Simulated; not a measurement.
**YCr2Si2: which magnetic order is lowest**

Wanted: the moments of YCr2Si2 and the energy of each order that was tried.

Program: an electronic-structure code. Level of theory: PBEsol; plane-wave spin-polarised DFT, collinear, default PAW files, self-consistent single point. Results are calculated unless marked as measured.

## 1. The starting structure

Symmetry: I4/mmm, No. 139, tetragonal system. Conventional cell: a = 3.854 Å, b = 3.854 Å, c = 10.706 Å, α = 90.00°, β = 90.00°, γ = 90.00°. Y has 8 Si at 2.99 Å and 8 Cr at 3.30 Å nearest. Nearest to Cr lie 4 Si at 2.40 Å and 4 Cr at 2.73 Å and 4 Y at 3.30 Å. Nearest to Si lie 4 Cr at 2.40 Å and 1 Si at 2.48 Å and 4 Y at 2.99 Å. Farther neighbours are not listed.

## 2. Order 1, typed as ferro ++

The first start has every moment pointing the same way.

The input, input.yaml:

```yaml
crystal:
  lattice:
    - [-1.927033, 1.927033, 5.353044]
    - [1.927033, -1.927033, 5.353044]
    - [1.927033, 1.927033, -5.353044]
  atoms:
    - { symbol: "Y", position: [0.0, 0.0, 0.0] }
    - { symbol: Cr, position: [0.75, 0.25, 0.5], spin: 2.5 }
    - { symbol: Cr, position: [0.25, 0.75, 0.5], spin: 2.5 }
    - { symbol: Si, position: [0.615627, 0.615627, 0.0] }
    - { symbol: Si, position: [0.384373, 0.384373, 0.0] }
magnetization:
  spin_polarized: true
kpoints:
  mp_grid: { grid: [14, 14, 14] }
hamiltonian:
  xc: pbesol
scf:
  occupations: { method: fermi_dirac, width: 0.1 }
  lower_state_search: "off"
checkpoint:
  write: ground.run
  compress: false
  write_wavefunctions: false
  write_every: 100000
output:
  write_density: true
  write_potential: true
  elf: true
  volumetric_format: npy
```

Command:

```sh
dft run input.yaml --threads 4 --pin off --max-ram 8192MiB --backend cpu --events-out ev --progress --plain --runs-dir out
```

Numbers of over 12 decimals in the logs are rounded to 6 here.

Log:

```text
Engine: dft, aarch64-unknown-linux-gnu
Pseudopotentials: kind: paw
Pseudopotential: Y, paw, valence charge 11, recommended cutoff 420 eV (normal), Y.paw
Pseudopotential: Cr, paw, valence charge 14, recommended cutoff 420 eV (normal), Cr.paw
Pseudopotential: Si, paw, valence charge 4, recommended cutoff 420 eV (normal), Si.paw
Functional definition: PBEsol
  exchange = pbesol_x
  correlation = pbesol_c
Crystal: 5 atoms, lattice volume = 79.513 Å³
Basis set: ecut = 420 eV, 1565 PW (Γ)
Bands: 32, of which v1, the nominal top of the filled ones, is band 24 counted from 1 (23 counted from 0)
Symmetry: 16 space group operations
Space group: I4/mmm (ITA 139), of the structure as read, at distance tolerance 4.3e-5 Å
Magnetic group: BNS 139.531 (UNI 1191), of the structure as read, at distance tolerance 4.3e-5 Å
k-points: 244 of 2744
Non-local potential: Y, projectors of the file, l = 0: 3, l = 1: 2, l = 2: 2, l = 3: 1
Non-local potential: Cr, projectors of the file, l = 0: 3, l = 1: 2, l = 2: 3, l = 3: 1
Non-local potential: Si, projectors of the file, l = 0: 2, l = 1: 2, l = 2: 2
PAW form: soft (Blöchl's): semilocal exchange-correlation on the pseudo side does not see the compensation charge
PAW frozen core: Y, regenerated for the run's functional, and the local potential with it (the file was generated under x = pbe(κ = 0.804, μ = 0.219515), c = pbe(β = 0.066725))
PAW frozen core: Cr, regenerated for the run's functional, and the local potential with it (the file was generated under x = pbe(κ = 0.804, μ = 0.219515), c = pbe(β = 0.066725))
PAW frozen core: Si, regenerated for the run's functional, and the local potential with it (the file was generated under x = pbe(κ = 0.804, μ = 0.219515), c = pbe(β = 0.066725))
PAW one-centre angular grid: Y, 590 points (default); XC on 64 Gauss nodes
PAW one-centre angular grid: Cr, 590 points (default); XC on 64 Gauss nodes
PAW one-centre angular grid: Si, 110 points (default); XC on 64 Gauss nodes
Initial density: superposition of atomic densities (chi_scale 0.1, normalization cell, long waves kept (reshape's long-wave potential 0.01 eV rms))
Starting moments: Σ|m| = 5 μB on 2 of 5 sites
Initial wavefunctions: pseudopotential atomic-orbital guess
Functional: x = pbesol(κ = 0.804, μ = 0.123457), c = pbesol(β = 0.046)
SCF iter   1: F=—  HF=-11748.316405 eV  |F-HF|=—  |Δ(HF+E_count)|=         —  Δρ=2.35e-1 (↑2.35e-1 ↓4.88e-2)  dr2=8.40e1  dr2_m=7.59e0  M=1.426 μB ∫|m|=1.773 μB  β_m=0.30  ethr=3.10e-3  ⟨swp⟩=5.6  Hψ=63191  notcnv=0
preconditioner: auto → Kerker (q_TF=auto, 2.499 Å⁻¹)  [metal: Δε(μ)=0.001 eV  Ē_g=6.469 eV  σ=0.100 eV  W_gap=0.00  n_scr=24 (ndim 8)  ℏωp=20.0 eV  f_vac=0.000  D(μ)=3.92/eV (n_scr^D=32)]
spin=Collinear: Kerker preconditioning applied to the charge; magnetization (m = ρ↑ − ρ↓) channel mixes plain (no charge-response kernel on spin).
SCF iter   2: F=—  HF=-11738.808502 eV  |F-HF|=—  |Δ(HF+E_count)|=    9.51e0  Δρ=4.03e-2 (↑2.72e-2 ↓4.03e-2)  dr2=7.98e-1  dr2_m=6.04e-1  M=2.818 μB ∫|m|=3.270 μB  β_m=0.30  ethr=3.10e-3  ⟨swp⟩=4.2  Hψ=45619  notcnv=0  defer=24
SCF iter   3: F=—  HF=-11738.687872 eV  |F-HF|=—  |Δ(HF+E_count)|=   1.21e-1  Δρ=3.32e-2 (↑3.32e-2 ↓2.93e-2)  dr2=5.56e-1  dr2_m=5.74e-1  M=2.524 μB ∫|m|=2.985 μB  β_m=0.30  ethr=1.70e-3  ⟨swp⟩=2.2  Hψ=24644  notcnv=0  defer=55
SCF iter   4: F=—  HF=-11738.731826 eV  |F-HF|=—  |Δ(HF+E_count)|=   4.40e-2  Δρ=3.06e-2 (↑8.97e-3 ↓3.06e-2)  dr2=1.15e0  dr2_m=2.17e-1  M=2.559 μB ∫|m|=3.076 μB  β_m=1.00  ethr=1.18e-3  ⟨swp⟩=3.7  Hψ=33337  notcnv=0  defer=55
SCF iter   5: F=—  HF=-11738.713279 eV  |F-HF|=—  |Δ(HF+E_count)|=   1.85e-2  Δρ=1.13e-2 (↑1.13e-2 ↓6.95e-3)  dr2=1.72e-2  dr2_m=5.78e-2  M=2.195 μB ∫|m|=2.730 μB  β_m=0.30  ethr=1.18e-3  ⟨swp⟩=2.2  Hψ=24227  notcnv=0  defer=41
SCF iter   6: F=—  HF=-11738.706923 eV  |F-HF|=—  |Δ(HF+E_count)|=   6.36e-3  Δρ=9.75e-3 (↑9.75e-3 ↓7.62e-3)  dr2=4.99e-3  dr2_m=5.46e-2  M=2.107 μB ∫|m|=2.626 μB  β_m=0.30  ethr=3.66e-5  ⟨swp⟩=2.0  Hψ=31194  notcnv=0  defer=41
Mixer restart at iter 6: flushing history
spin-set hold released at iteration 6 (site moments contracting): the magnetisation degrees of freedom join the quasi-Newton model from the next iteration; the mixer history was flushed
SCF iter   7: F=—  HF=-11738.721036 eV  |F-HF|=—  |Δ(HF+E_count)|=   1.41e-2  Δρ=9.37e-3 (↑9.37e-3 ↓8.19e-3)  dr2=1.79e-3  dr2_m=5.58e-2  M=2.014 μB ∫|m|=2.514 μB  β_m=0.33  ethr=1.06e-5  ⟨swp⟩=1.9  Hψ=21136  notcnv=0  defer=41
SCF iter   8: F=—  HF=-11738.765218 eV  |F-HF|=—  |Δ(HF+E_count)|=   4.42e-2  Δρ=9.84e-3 (↑9.84e-3 ↓5.59e-3)  dr2=2.01e-2  dr2_m=4.28e-2  M=1.685 μB ∫|m|=2.098 μB  β_m=0.52  ethr=3.81e-6  ⟨swp⟩=2.3  Hψ=28654  notcnv=0  defer=41
SCF iter   9: F=—  HF=-11738.799804 eV  |F-HF|=—  |Δ(HF+E_count)|=   3.46e-2  Δρ=6.36e-3 (↑2.35e-3 ↓6.36e-3)  dr2=7.49e-2  dr2_m=3.39e-3  M=1.331 μB ∫|m|=1.609 μB  β_m=0.58  ethr=3.81e-6  ⟨swp⟩=2.8  Hψ=35185  notcnv=0  defer=41
SCF iter  10: F=—  HF=-11738.795332 eV  |F-HF|=—  |Δ(HF+E_count)|=   4.47e-3  Δρ=1.12e-3 (↑7.16e-4 ↓1.12e-3)  dr2=9.76e-4  dr2_m=3.95e-4  M=1.212 μB ∫|m|=1.436 μB  β_m=0.79  ethr=3.81e-6  ⟨swp⟩=2.2  Hψ=32331  notcnv=0
SCF iter  11: F=—  HF=-11738.795796 eV  |F-HF|=—  |Δ(HF+E_count)|=   4.64e-4  Δρ=5.14e-4 (↑5.14e-4 ↓2.68e-4)  dr2=1.55e-4  dr2_m=1.03e-4  M=1.191 μB ∫|m|=1.398 μB  β_m=0.89  ethr=2.08e-6  ⟨swp⟩=2.4  Hψ=23827  notcnv=0
SCF iter  12: F=—  HF=-11738.795949 eV  |F-HF|=—  |Δ(HF+E_count)|=   1.53e-4  Δρ=2.38e-4 (↑2.38e-4 ↓9.41e-5)  dr2=1.20e-4  dr2_m=6.54e-6  M=1.166 μB ∫|m|=1.359 μB  β_m=0.86  ethr=3.29e-7  ⟨swp⟩=2.1  Hψ=22263  notcnv=0
SCF iter  13: F=—  HF=-11738.795938 eV  |F-HF|=—  |Δ(HF+E_count)|=   1.06e-5  Δρ=1.34e-5 (↑1.34e-5 ↓1.28e-5)  dr2=2.09e-7  dr2_m=9.01e-8  M=1.162 μB ∫|m|=1.353 μB  β_m=0.93  ethr=2.55e-7  ⟨swp⟩=1.5  Hψ=17172  notcnv=0
SCF iter  14: F=—  HF=-11738.796000 eV  |F-HF|=—  |Δ(HF+E_count)|=   6.15e-5  Δρ=1.98e-5 (↑1.98e-5 ↓5.15e-6)  dr2=5.49e-7  dr2_m=4.76e-8  M=1.162 μB ∫|m|=1.352 μB  β_m=0.93  ethr=2.13e-10  ⟨swp⟩=5.4  Hψ=53828  notcnv=0
iter 15 did not close the SCF: its close was put off for a magnetic moment that had not settled (scf_convergence_deferred on its scf_iter line)
SCF iter  15: F=-11738.796000 eV  HF=-11738.796000 eV  |F-HF|=3.63e-9  |Δ(HF+E_count)|=   3.62e-8  Δρ=2.55e-6 (↑2.06e-6 ↓2.55e-6)  dr2=6.21e-9  dr2_m=2.93e-9  M=1.162 μB ∫|m|=1.352 μB  β_m=0.90  ethr=2.13e-10  ⟨swp⟩=1.0  Hψ=38702  notcnv=0
SCF iter  16: F=-11738.796000 eV  HF=-11738.796000 eV  |F-HF|=3.76e-9  |Δ(HF+E_count)|=   2.14e-9  Δρ=1.45e-6 (↑9.29e-7 ↓1.45e-6)  dr2=4.34e-9  dr2_m=2.72e-10  M=1.162 μB ∫|m|=1.352 μB  ethr=1.32e-11  ⟨swp⟩=1.0  Hψ=42915  notcnv=0
SCF 1 converged in 16 iterations: F = -11738.796000 eV  dr2 = 4.34e-9
  greatest PAW one-centre occupation: 1.000 electrons in one spin orbital (limit 2), on the Cr atom at site 2 (counted from 0), in its partial waves of l = 0
SCF converged after 16 iterations
Magnetization: 1.1620 μB (24.0810 up, 22.9190 down)
Absolute magnetization: 1.3526 μB (∫|ρ↑−ρ↓|, with the PAW one-centre terms)
Spin contamination: 0.0333 ħ² per cell (⟨S²⟩ above its minimum at these occupations)
Per-site moments (μB) at R_I (Å): [(-0.019714, 1.234701), (0.558025, 0.991979), (0.558025, 0.991979), (-0.013022, 0.991979), (-0.013022, 0.991979)]
Free energy (F): -11738.796000 eV
Harris-Foulkes:  -11738.796000 eV  (|F-HF|=3.76e-9)
Internal energy: -11738.644263 eV  (E = F + TS)
E sigma→0 (E₀):  -11738.720131 eV
Entropy (-TS):   -0.151737 eV (-30.347 meV/atom)
Fermi energy:    12.883562 eV
--- Per-component energies (eV) ---
  E_band       = -477.983151
  E_kinetic    = 1076.607080
  E_local      = -4319.647437  (includes V_loc(G=0)·N_el)
  E_nonlocal   = 264.428853
  E_hartree    = 1844.874931
  E_xc         = -561.791216
  E_vxc        = -651.516005  (∫ρ·V_xc dr)
  E_paw        = -6106.034371  (= ΣΔE_a)
  E_vpaw       = -537.611357  (= ΣTr[D̂ρ^β])
  E_aug_tail   = 0.000757  (compensation charges beyond the density's cutoff)
  E_ewald      = -3937.614754
  E_core_change = 0.531893  (= ΣΔE_core)
  E_smearing   = -0.151737  (= −TS)
  E_closure    = 0.000000  (closes the sum)
  Σ components = -11738.796000   (vs F -11738.796000, Δ=0.00e0)
--- Band table (eV; the first three rows and the last of 488) ---
  k-point 0 ↑: bands = [... 20 lower, 11.9774, 12.0650, 12.3617, 12.5685, 13.3622, 13.3622, 13.7608, 14.9150, ... 4 higher]
  k-point 1 ↑: bands = [... 20 lower, 12.0385, 12.0985, 12.3987, 12.6883, 13.2775, 13.3857, 13.6926, 14.6126, ... 4 higher]
  k-point 2 ↑: bands = [... 20 lower, 12.1216, 12.1285, 12.5164, 12.7324, 13.0808, 13.3206, 13.5110, 13.7845, ... 4 higher]
  k-point 243 ↓: bands = [... 20 lower, 11.8417, 11.8417, 12.1012, 14.1590, 14.1590, 14.6298, 15.0369, 15.2929, ... 4 higher]
```

Elapsed: 34 s, on 4 threads of Arm Neoverse V1, shared host; peak memory 1.1 GiB.

Site moment by atom:

```
atom  site moment (μB)
  Y1            -0.020
 Cr2             0.558
 Cr3             0.558
 Si4            -0.013
 Si5            -0.013
```

The run ends ferromagnetic, with moments up to 0.558 μB.

Spin density in the ac plane of the conventional cell at fractional y = 0.000, with atoms of Y and Cr and Si within 0.2 Å of it.

Ten even steps from '_' (-0.01 e/Å³) to '@' (0.74 e/Å³), each cell a mean:
```
____________________________
____________________________
____________________________
____________________________
__________..::::..__________
________::==%%@@**--..______
________..--++##==::..______
____________......__________
____________________________
____________________________
____________________________
____________________________
____________________________
____________________________
____________________________
____________________________
__________..::::....________
________::==%%@@**--..______
________..--++##==::________
____________......__________
____________________________
____________________________
____________________________
____________________________
```
Columns run along a (3.9 Å), rows up along c (10.7 Å), edges of the conventional cell, whose origin can differ from the input's. Atoms in or near the plane, at fractional coordinates: Y at (0.00, 0.00), Cr at (0.50, 0.75), Cr at (0.50, 0.25), Si at (0.00, 0.62), Si at (0.00, 0.38).

Valence density in the ac plane of the conventional cell at fractional y = 0.000, with atoms of Y and Cr and Si within 0.2 Å of it. It is the smooth field of the valence electrons, not physical close to the nuclei.

Ten steps, logarithmic in the rise over the least value, from '0' (0 e/Å³) to '9' (18 e/Å³), each cell a mean:
```
66531000002456
44310000001234
11000000000011
00001122110000
00012467631000
11114799862111
11124689852111
22222345432222
01222111112211
01121100011210
22211000001122
22110000001112
22110000001122
11211000011121
01221110112210
11222222222221
22222467642222
11124799863111
00113689852100
00001345421000
00000111110000
22100000000112
55421000001345
66531000002466
```
Columns run along a (3.9 Å), rows up along c (10.7 Å), edges of the conventional cell, whose origin can differ from the input's. Atoms in or near the plane, at fractional coordinates: Y at (0.00, 0.00), Cr at (0.50, 0.75), Cr at (0.50, 0.25), Si at (0.00, 0.62), Si at (0.00, 0.38).

ELF in the ac plane of the conventional cell at fractional y = 0.000, with atoms of Y and Cr and Si within 0.2 Å of it. It is the smooth field of the valence electrons, not physical close to the nuclei.

Values, 24 rows by 14 columns, each cell a mean:
```
0.68 0.78 0.81 0.56 0.17 0.11 0.18 0.21 0.15 0.10 0.30 0.71 0.83 0.75
0.73 0.67 0.51 0.25 0.13 0.21 0.31 0.34 0.27 0.16 0.14 0.35 0.59 0.71
0.23 0.20 0.15 0.15 0.22 0.29 0.34 0.35 0.32 0.26 0.18 0.14 0.16 0.22
0.20 0.22 0.22 0.20 0.17 0.18 0.22 0.24 0.20 0.17 0.19 0.22 0.22 0.21
0.36 0.33 0.26 0.14 0.14 0.34 0.55 0.61 0.47 0.24 0.11 0.19 0.30 0.35
0.43 0.39 0.27 0.13 0.28 0.65 0.87 0.91 0.81 0.50 0.16 0.18 0.33 0.42
0.56 0.55 0.45 0.23 0.24 0.55 0.80 0.84 0.72 0.42 0.19 0.33 0.50 0.56
0.45 0.54 0.63 0.53 0.30 0.26 0.37 0.43 0.33 0.26 0.38 0.59 0.60 0.49
0.31 0.33 0.56 0.72 0.61 0.40 0.27 0.25 0.32 0.48 0.68 0.68 0.45 0.31
0.36 0.31 0.49 0.70 0.69 0.56 0.43 0.39 0.48 0.62 0.72 0.64 0.39 0.29
0.56 0.58 0.63 0.64 0.56 0.44 0.33 0.31 0.37 0.49 0.61 0.65 0.61 0.57
0.81 0.78 0.70 0.58 0.43 0.30 0.22 0.20 0.24 0.35 0.50 0.64 0.74 0.80
0.77 0.74 0.70 0.60 0.47 0.34 0.25 0.23 0.28 0.39 0.53 0.65 0.72 0.75
0.41 0.44 0.57 0.67 0.62 0.50 0.39 0.35 0.43 0.55 0.65 0.64 0.51 0.42
0.39 0.29 0.49 0.72 0.69 0.54 0.40 0.36 0.45 0.61 0.73 0.65 0.38 0.30
0.31 0.40 0.60 0.67 0.50 0.31 0.24 0.24 0.25 0.37 0.60 0.68 0.52 0.34
0.54 0.58 0.58 0.40 0.24 0.35 0.55 0.61 0.47 0.27 0.27 0.50 0.60 0.56
0.52 0.49 0.36 0.18 0.28 0.64 0.87 0.90 0.81 0.50 0.18 0.25 0.43 0.51
0.40 0.36 0.25 0.12 0.23 0.56 0.80 0.84 0.73 0.43 0.14 0.17 0.31 0.39
0.31 0.31 0.26 0.17 0.13 0.22 0.37 0.43 0.32 0.18 0.13 0.20 0.28 0.31
0.14 0.16 0.18 0.20 0.21 0.22 0.24 0.25 0.23 0.22 0.21 0.19 0.17 0.15
0.42 0.35 0.22 0.14 0.18 0.28 0.36 0.37 0.33 0.24 0.15 0.17 0.28 0.39
0.79 0.79 0.68 0.36 0.13 0.16 0.26 0.29 0.22 0.13 0.19 0.52 0.74 0.79
0.54 0.75 0.84 0.64 0.20 0.09 0.15 0.18 0.12 0.10 0.36 0.77 0.82 0.66
```
Columns run along a (3.9 Å), rows up along c (10.7 Å), edges of the conventional cell, whose origin can differ from the input's. Atoms in or near the plane, at fractional coordinates: Y at (0.00, 0.00), Cr at (0.50, 0.75), Cr at (0.50, 0.25), Si at (0.00, 0.62), Si at (0.00, 0.38).

## 3. Run 2 (antiferro +−)

Opposed moments come next; the k mesh has the same density, so that energies compare.

input.yaml, the sections that differ from step 2:

```yaml
crystal:
  lattice:
    - [-1.927033, 1.927033, 5.353044]
    - [1.927033, -1.927033, 5.353044]
    - [1.927033, 1.927033, -5.353044]
  atoms:
    - { symbol: "Y", position: [0.0, 0.0, 0.0] }
    - { symbol: Cr, position: [0.75, 0.25, 0.5], spin: 2.5 }
    - { symbol: Cr, position: [0.25, 0.75, 0.5], spin: -2.5 }
    - { symbol: Si, position: [0.615627, 0.615627, 0.0] }
    - { symbol: Si, position: [0.384373, 0.384373, 0.0] }
# magnetization, kpoints, hamiltonian, scf, checkpoint: as in step 2
# output: removed
```

Log:

```text
basis.fft_grid_basis auto: the FFT boxes are laid along the combinations [[1, 0, 1], [0, 1, 1], [0, 0, 1]] of the cell's own vectors, 3.854, 3.854 and 6.007 Å long. The dense box has 27×27×45 points. Along the cell's own vectors, as sized, it would have 45×45×45, 2.78 times as many. Of the 8 symmetry operations that the crystal satisfies within crystal.symmetry.tolerance (time reversal apart; of a slab, those that ke [...]
[...]
Crystal: 5 atoms, lattice volume = 79.513 Å³
Basis set: ecut = 420 eV, 1565 PW (Γ), FFT grids on a1+a3, a2+a3, a3
Bands: 32, of which v1, the nominal top of the filled ones, is band 24 counted from 1 (23 counted from 0)
Symmetry: 8 space group operations
[...]
k-points: 244 of 2744 (time reversal used)
[...]
Starting moments: Σ|m| = 5 μB on 2 of 5 sites
Starting magnetic order: antiferromagnet; an inversion exchanges its spin sublattices: spin-degenerate at every k-point
[...]
SCF iter   1: F=—  HF=-11748.647048 eV  |F-HF|=—  |Δ(HF+E_count)|=         —  Δρ=1.61e-1 (↑1.61e-1 ↓1.61e-1)  dr2=7.96e1  dr2_m=6.09e0  M=-0.000 μB ∫|m|=2.214 μB  β_m=0.30  ethr=3.10e-3  ⟨swp⟩=5.7  Hψ=64902  notcnv=0
[...]
SCF iter  15: F=-11738.997097 eV  HF=-11738.997097 eV  |F-HF|=2.56e-8  |Δ(HF+E_count)|=   2.36e-7  Δρ=5.41e-6 (↑5.41e-6 ↓3.10e-6)  dr2=2.55e-8  dr2_m=9.27e-9  M=0.000 μB ∫|m|=4.099 μB  ethr=2.13e-10  ⟨swp⟩=1.9  Hψ=40146  notcnv=0
SCF 1 converged in 15 iterations: F = -11738.997097 eV  dr2 = 2.55e-8
[...]
SCF converged after 15 iterations
Magnetization: 0.0000 μB (23.5000 up, 23.5000 down)
Absolute magnetization: 4.1003 μB (∫|ρ↑−ρ↓|, with the PAW one-centre terms)
[...]
Per-site moments (μB) at R_I (Å): [(-2.196047420917324e-6, 1.234701), (1.679523, 0.991979), (-1.679509, 0.991979), (-9.768118385044819e-7, 0.991979), (-9.76811838481285e-7, 0.991979)]
Free energy (F): -11738.997097 eV
[...]
Internal energy: -11738.922821 eV  (E = F + TS)
E sigma→0 (E₀):  -11738.959959 eV
Entropy (-TS):   -0.074276 eV (-14.855 meV/atom)
Fermi energy:    12.878692 eV
[...]
```

Run time: 46 s. Hardware: 4 threads; peak memory 1.2 GiB; 3 min of CPU time.

Site moment by atom:

```
atom  site moment (μB)
  Y1              0.00
 Cr2              1.68
 Cr3             -1.68
 Si4              0.00
 Si5              0.00
```

The run ends antiferromagnetic, with moments up to 1.68 μB, 40.2 meV an atom below the first run in free energy.

[end of part 1 of 2]

[Logs and program files are shortened in this print: banners, set-up blocks, solver, clock and traceback lines can be left out without a mark of their own.]

[Logs are printed without paths, hosts, clocks, repeated set-up lines and the standing remarks that a program may print on its own settings, such as how far it seeks lower states.]

[Hosts, paths, dates, database ids (printed as entryN), source tags and the programs' standing remarks are cut or masked in the printed files.]

[Where a cell is said to come from a database of computed structures, the database is the Materials Project.]
